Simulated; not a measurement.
# Angle-resolved view of the (100) face of bcc Na (8-atom slab), part 3 of 4

Aim: the bands that angle-resolved photoemission would see on the (100) face of bcc Na (8-atom slab), and the vacuum level.

DFT, PBEsol, plane-wave PAW, default files, scalar-relativistic (the session's first sound run).

So far, work function, upper face (eV): step 2 (relaxation) 2.68; step 3 (bands by layer) 2.65.

## Step 4: Before relaxation

The unrelaxed cell shows how much of the result comes from relaxation.

Input file input.yaml:

```yaml
crystal:
  lattice:
    - [4.282, 0.0, 0.0]
    - [0.0, 4.282, 0.0]
    - [0.0, 0.0, 27.987]
  atoms:
    - { symbol: Na, position: [1.0, 1.0, 0.767749312] }
    - { symbol: Na, position: [0.5, 0.5, 0.691249509] }
    - { symbol: Na, position: [1.0, 1.0, 0.614749705] }
    - { symbol: Na, position: [0.5, 0.5, 0.538249902] }
    - { symbol: Na, position: [1.0, 1.0, 0.461750098] }
    - { symbol: Na, position: [0.5, 0.5, 0.385250295] }
    - { symbol: Na, position: [1.0, 1.0, 0.308750491] }
    - { symbol: Na, position: [0.5, 0.5, 0.232250688] }
kpoints:
  mp_grid: { grid: [10, 10, 1] }
scf:
  occupations: { method: fermi_dirac, width: 0.05 }
  n_extra_bands: 18
hamiltonian:
  xc: pbesol
  pseudopotentials: { kind: paw }
output:
  forces: true
  write_potential: true
  volumetric_format: []
  efg: { contact_densities: true }
  dos:
    projected: true
    de: 0.05
    e_range: [-30, 12]
    method: { smearing: { sigma: 0.15, scheme: gaussian } }
  eigenstates:
    kpoints:
      - [0.5, 0.5, 0.0]
      - [0.475, 0.475, 0.0]
      - [0.45, 0.45, 0.0]
      - [0.425, 0.425, 0.0]
      - [0.4, 0.4, 0.0]
      - [0.375, 0.375, 0.0]
      # [... 40 more points ...]
      - [0.5, 0.42857143, 0.0]
      - [0.5, 0.46428571, 0.0]
    e_range: [-8.0, 4.0]
    unfold:
      supercell_matrix: [[1, 0, 0], [0, 1, 0], [0, 0, 1]]
      layers:
        axis: 3
        edges: [0.089327, 0.347, 0.38525, 0.61475, 0.652999, 0.910672]
```

On the command line:

```bash
$ dft run input.yaml --threads 4 --pin off --max-ram 10240MiB --backend cpu --events-out ev --progress --plain --runs-dir out
```

Numbers of over 12 decimals in the logs are rounded to 6 here.

The log of the run:

```text
[...]
Crystal: 8 atoms, lattice volume = 513.156 Å³
Basis set: ecut = 420 eV, 9965 PW (Γ), exchange–correlation on 60×60×384 points (8 copies of the dense FFT grid, shifted against one another)
Bands: 54, of which v1, the nominal top of the filled ones, is band 36 counted from 1 (35 counted from 0)
Symmetry: 16 space group operations
[...]
k-points: 21 of 100
[...]
SCF iter   1: F=—  HF=-11806.428006 eV  |F-HF|=—  |Δ(HF+E_count)|=         —  Δρ=2.08e-3  dr2=1.05e0  ethr=1.77e-3  ⟨swp⟩=9.4  Hψ=6263  notcnv=0  defer=103
[...]
SCF iter   7: F=-11806.370510 eV  HF=-11806.370510 eV  |F-HF|=5.48e-9  |Δ(HF+E_count)|=   3.70e-8  Δρ=1.25e-6  dr2=6.93e-9  ethr=1.39e-10  ⟨swp⟩=20.4  Hψ=8895  notcnv=0
SCF 1 converged in 7 iterations: F = -11806.370510 eV  dr2 = 6.93e-9
[...]
SCF converged after 7 iterations
Free energy (F): -11806.370510 eV
[...]
Internal energy: -11806.333331 eV  (E = F + TS)
E sigma→0 (E₀):  -11806.351920 eV
Entropy (-TS):   -0.037179 eV (-4.647 meV/atom)
Fermi energy:    -0.057637 eV
[...]
--- Forces (eV/Å), atoms counted from 1 ---
  atom   1  Na     0.00000000     0.00000000    -0.05451180
  atom   2  Na     0.00000000     0.00000000    -0.00570071
  atom   3  Na     0.00000000     0.00000000    -0.00488795
  atom   4  Na     0.00000000    -0.00000000    -0.00054210
  atom   5  Na     0.00000000     0.00000000     0.00054210
  atom   6  Na     0.00000000     0.00000000     0.00488795
  atom   7  Na     0.00000000     0.00000000     0.00570071
  atom   8  Na     0.00000000     0.00000000     0.05451180
  max |Σ_I F_I| component: 6.94e-18 eV/Å
[...]
atom   1  Na V_zz =    +0.287648   η = 0.0000   by run symmetry: allowed
            electrostatic potential = -969.036641 V   contact ρ = 5878.329819 e/Å³
  atom   2  Na V_zz =    -0.020748   η = 0.0000   by run symmetry: allowed
            electrostatic potential = -969.445746 V   contact ρ = 5878.129556 e/Å³
  atom   3  Na V_zz =    +0.043010   η = 0.0000   by run symmetry: allowed
            electrostatic potential = -969.447399 V   contact ρ = 5878.263708 e/Å³
  atom   4  Na V_zz =    -0.016077   η = 0.0000   by run symmetry: allowed
            electrostatic potential = -969.472137 V   contact ρ = 5878.228277 e/Å³
  atom   5  Na V_zz =    -0.016077   η = 0.0000   by run symmetry: allowed
            electrostatic potential = -969.472137 V   contact ρ = 5878.228277 e/Å³
  atom   6  Na V_zz =    +0.043010   η = 0.0000   by run symmetry: allowed
            electrostatic potential = -969.447399 V   contact ρ = 5878.263708 e/Å³
  atom   7  Na V_zz =    -0.020748   η = 0.0000   by run symmetry: allowed
            electrostatic potential = -969.445746 V   contact ρ = 5878.129556 e/Å³
  atom   8  Na V_zz =    +0.287648   η = 0.0000   by run symmetry: allowed
            electrostatic potential = -969.036641 V   contact ρ = 5878.329819 e/Å³
--- Band table (eV; the first three rows and the last of 21) ---
  k-point 0: bands = [... 32 lower, -3.1064, -2.8063, -2.2977, -1.6192, -0.8085, 0.0649, 0.9141, 1.8142, ... 14 higher]
  k-point 1: bands = [... 32 lower, -3.0221, -2.7224, -2.2144, -1.5367, -0.7270, 0.1450, 0.9922, 1.8894, ... 14 higher]
  k-point 2: bands = [... 32 lower, -2.7699, -2.4714, -1.9653, -1.2900, -0.4833, 0.3839, 1.2212, 1.9796, ... 14 higher]
  k-point 20: bands = [... 32 lower, 0.7685, 0.7685, 1.0388, 1.0388, 1.2085, 1.2085, 1.4982, 1.4982, ... 14 higher]
```

The job ended after 13 s (4 threads of Intel Xeon 6975P-C (Granite Rapids), shared host; peak memory 1.4 GiB).

This step gave:

* free energy: -11806.3705 eV
* energy at zero smearing: -11806.3519 eV
* smearing term TS: 0.03718 eV
* Fermi energy: -0.05764 eV
* share of occupied states in no projected shell: 0.0058 of the occupied states in the window
* DOS at the Fermi level: 4.492 states/eV/cell
* work function, upper face: 2.631 eV
* work function, lower face: 2.631 eV

A(k,E), total over k along the path and E. Zero: Fermi level.

Values in eV⁻¹, 12 rows by 16 columns, each cell a mean:
```
4.6 5.3 3.7 4.5 4.9 1.7 0.4 1.2 3.0 3.1 2.3 2.1 2.4 3.7 5.9 4.9
7.7 5.5 5.0 4.2 1.7 1.5 1.9 1.7 2.5 2.5 2.4 2.1 2.4 2.2 4.3 7.0
6.1 4.3 2.5 1.2 1.3 1.1 1.2 1.1 1.3 3.0 2.6 2.5 2.8 2.3 3.3 6.2
0.9 2.0 1.4 1.3 1.2 1.1 1.1 1.1 1.2 1.4 3.3 3.8 3.0 4.2 4.3 0.9
0.1 0.9 2.1 1.5 1.3 1.2 1.0 1.1 1.4 1.4 2.5 4.2 4.0 2.0 0.2 0.1
0.0 0.0 0.8 2.1 1.6 1.8 1.4 1.7 1.6 2.1 1.4 0.2 0.1 0.1 0.0 0.0
0.0 0.0 0.0 0.3 1.8 2.2 2.4 2.3 2.1 0.8 0.1 0.0 0.0 0.0 0.0 0.0
0.0 0.0 0.0 0.0 0.0 0.1 0.2 0.1 0.1 0.0 0.0 0.0 0.0 0.0 0.0 0.0
0.0 0.0 0.0 0.0 0.0 0.0 0.0 0.0 0.0 0.0 0.0 0.0 0.0 0.0 0.0 0.0
0.0 0.0 0.0 0.0 0.0 0.0 0.0 0.0 0.0 0.0 0.0 0.0 0.0 0.0 0.0 0.0
0.0 0.0 0.0 0.0 0.0 0.0 0.0 0.0 0.0 0.0 0.0 0.0 0.0 0.0 0.0 0.0
0.0 0.0 0.0 0.0 0.0 0.0 0.0 0.0 0.0 0.0 0.0 0.0 0.0 0.0 0.0 0.0
```
Columns: k along the path (Å⁻¹) from 0 to 2.50; rows upwards: E (eV) from -7.7 to 3.28.

Peaks of A(k,E) at the labelled points: for each region the eleven nearest the zero at most, each over 6 % of that point's highest, and the highest may be left out; weight and spread sum the levels within three half widths or 0.3 eV, so near peaks share levels. Peaks of the spectral function, the first 40 of 72 rows:

```
point  weight on  E (eV)  A (1/eV)  weight near the peak  rms spread of levels (eV)
    M      total    0.82     13.28                     4                      0.135
    M      total     1.1     14.53                     6                      0.181
    M      total    1.26     14.61                     6                       0.19
    M      total    1.56     26.11                     6                      0.139
    M      total    2.04      14.3                     4                       0.08
    M      total     2.2     14.31                     4                       0.08
    M      total    2.64     13.33                     2                          0
    M      total       3     13.15                     2                          0
    M        top    0.82     1.777                 0.866                      0.123
    M        top     1.1     4.206                 1.133                       0.15
    M        top    1.26     2.274                 1.469                      0.209
    M        top    1.56      7.95                 1.497                      0.113
    M        top    2.04     3.876                  1.06                       0.08
    M        top     2.2     3.729                  1.06                       0.08
    M        top    2.64     4.172                  0.63                          0
    M        top       3     3.694                 0.559                          0
    M     middle    0.82     7.726                  1.58                      0.116
    M     middle     1.1     3.414                  2.76                      0.205
    M     middle    1.26     7.942                 1.978                       0.15
    M     middle    1.56     7.278                 2.273                      0.147
    M     middle    2.04      5.89                 1.616                       0.08
    M     middle     2.2     5.568                 1.616                       0.08
    M     middle    2.64     3.835                 0.573                          0
    M     middle       3     3.317                 0.502                          0
    Γ      total   -3.04     6.397                     2                       0.15
    Γ      total   -2.74     6.425                     1                          0
    Γ      total   -2.24       6.5                     1                          0
    Γ      total   -1.56     6.448                     1                          0
    Γ      total   -0.76     6.232                     1                          0
    Γ      total    0.12     6.416                     1                          0
    Γ      total    0.98     6.264                     1                          0
    Γ      total    1.88     6.325                     1                          0
    Γ      total    2.32     6.484                     1                          0
    Γ        top   -3.04     0.848                 0.435                      0.136
    Γ        top   -2.74     1.956                 0.309                          0
    Γ        top   -2.24     2.094                 0.323                          0
    Γ        top   -1.56     1.699                 0.263                          0
    Γ        top   -0.76     1.808                  0.29                          0
    Γ        top    0.12     2.189                 0.342                          0
    Γ        top    0.98      1.99                 0.318                          0
```

Simulated valence spectra by photon energy, shown to 13 eV, since a deeper line would dwarf them at some energies; the 100 % can be that line's tail at the edge; this run's widths, added to any smearing of the DOS itself: Gaussian 0.1 eV, Lorentzian 0.2 eV. Table of intensity by binding energy, zero at the Fermi level; values in % of the maximum within 13 eV:

| binding energy (eV) | 21.2 eV | 60 eV | 1486.7 eV | 2984.3 eV | 5950 eV |
| --- | --- | --- | --- | --- | --- |
| -1.0 | 2.26 | 4.54 | 2.52 | 2.38 | 2.31 |
| -0.5 | 5.59 | 7.94 | 5.80 | 5.65 | 5.58 |
| 0.0 | 56.6 | 59.1 | 55.4 | 55.3 | 55.2 |
| 0.5 | 90.8 | 92.3 | 90.1 | 90.0 | 89.9 |
| 1.0 | 82.7 | 80.3 | 83.9 | 84.1 | 84.2 |
| 1.5 | 77.2 | 74.1 | 79.0 | 79.2 | 79.3 |
| 2.0 | 59.5 | 56.2 | 61.5 | 61.7 | 61.8 |
| 2.5 | 39.2 | 35.8 | 41.5 | 41.7 | 41.8 |
| 3.0 | 15.4 | 14.9 | 16.9 | 16.9 | 17.0 |
| 3.5 | 2.65 | 5.65 | 3.17 | 2.99 | 2.90 |
| 4.0 | 1.28 | 4.72 | 1.75 | 1.54 | 1.44 |
| 4.5 | 0.815 | 4.50 | 1.28 | 1.06 | 0.951 |
| 5.0 | 0.575 | 4.48 | 1.06 | 0.819 | 0.705 |
| 5.5 | 0.431 | 4.56 | 0.933 | 0.682 | 0.561 |
| 6.0 | 0.337 | 4.70 | 0.863 | 0.597 | 0.470 |
| 6.5 | 0.272 | 4.88 | 0.824 | 0.543 | 0.409 |
| 7.0 | 0.224 | 5.10 | 0.806 | 0.509 | 0.367 |
| 7.5 | 0.188 | 5.35 | 0.803 | 0.488 | 0.338 |
| 8.0 | 0.160 | 5.63 | 0.811 | 0.477 | 0.318 |
| 8.5 | 0.138 | 5.95 | 0.828 | 0.474 | 0.304 |
| 9.0 | 0.120 | 6.30 | 0.854 | 0.477 | 0.297 |
| 9.5 | 0.106 | 6.69 | 0.887 | 0.485 | 0.293 |
| 10.0 | 0.0939 | 7.13 | 0.928 | 0.499 | 0.293 |
| 10.5 | 0.0838 | 7.61 | 0.977 | 0.517 | 0.297 |
| 11.0 | 0.0753 | 8.15 | 1.03 | 0.540 | 0.304 |
| 11.5 | - | 8.75 | 1.10 | 0.567 | 0.313 |
| 12.0 | - | 9.43 | 1.17 | 0.600 | 0.326 |
| 12.5 | - | 10.2 | 1.26 | 0.639 | 0.342 |

Maxima picked by a test of local sharpness, so broad peaks and shoulders can be missing; peaks within 0.45 eV of a curve's cut are left out. Valence peaks, by row:

```
photon energy (eV)  binding energy (eV)  height (% of the maximum within 13 eV)  main shell  its share (%)
              21.2                 1.35                                   81.17       Na 3s          99.21
              21.2                  0.7                                     100       Na 3s          98.28
              21.2                  0.2                                   90.39       Na 3s          96.39
                60                 25.2                                   55816       Na 2p            100
                60                 24.9                                   55441       Na 2p            100
                60                 1.35                                   79.48       Na 3s          95.03
                60                  0.7                                     100       Na 3s          94.35
                60                  0.2                                   93.01       Na 3s          91.19
              1487                24.85                                    8670       Na 2p          99.99
              1487                  1.4                                    82.5       Na 3s          99.48
              1487                  0.7                                     100       Na 3s          99.43
              1487                 0.25                                   88.76       Na 3s          99.14
              2984                24.85                                    4236       Na 2p          99.98
              2984                  1.4                                   82.64       Na 3s          99.75
              2984                  0.7                                     100       Na 3s          99.72
              2984                 0.25                                   88.58       Na 3s          99.58
              5950                24.85                                    2085       Na 2p          99.95
              5950                  1.4                                   82.71       Na 3s          99.88
              5950                  0.7                                     100       Na 3s          99.86
              5950                 0.25                                   88.48       Na 3s          99.79
```

The planar mean, electrostatic potential oscillates, so the rows of the table below give means over windows of 2.19 Å about each position, cut where the curve ends. Its maxima inside the range that stand out by 2 % of the span (Å: eV): 7.6: 0.974, 9.8: 0.932, 11.8: 0.961, 14.0: 0.993, 16.2: 0.961, 18.2: 0.932, 20.4: 0.974. Its minima: 6.6: -3.39, 8.6: -3.25, 10.8: -3.28, 13.0: -3.23, 15.0: -3.23, 17.2: -3.28, 19.4: -3.25, 21.4: -3.39.

From the Fermi level. The planar mean, electrostatic potential by z; means over each step:

z (Å), planar mean, electrostatic potential (eV) and a bar from the least value:
```
     1.09       2.63 ##############################
     3.29       2.58 ##############################
     5.48       0.52 ############
     7.67      -0.81 
     9.86      -0.80 
    12.05      -0.77 
    14.24      -0.75 #
    16.43      -0.76 
    18.62      -0.77 
    20.81      -0.81 
    23.00       1.66 ######################
    25.19       2.61 ##############################
    27.38       2.63 ##############################
```

Spectra as before, but with a recipe of its own (widths, and in some runs the light), which changes peak heights and what is resolved: Gaussian 0.1 eV, Lorentzian 0.2 eV plus 0 times the binding energy, unpolarised light, analyser at 90°, emission 45° from the normal, Fermi edge at 300 K; some photon energies differ too.

Levels are drawn here with a half width of 0.05 eV, so heights of A(k,E) don't compare between steps with other widths.

The two runs compared:

```csv
quantity,this run,base run,difference
"work function, upper face (eV)",2.6313,2.6467,-0.0154
"work function, lower face (eV)",2.6313,2.6467,-0.0154
DOS at the Fermi level (states/eV/cell),4.4924,4.3324,0.160
```

[end of part 3 of 4]

[Logs are printed without paths, hosts, clocks, repeated set-up lines and the standing remarks that a program may print on its own settings, such as how far it seeks lower states.]

[Hosts, paths, dates, database ids (printed as entryN), source tags and the programs' standing remarks are cut or masked in the printed files.]

[Maps of the electrostatic potential energy from the program leave out the sawtooth potential of an applied field or a dipole correction, so their vacuum need not be flat; work functions include it.]
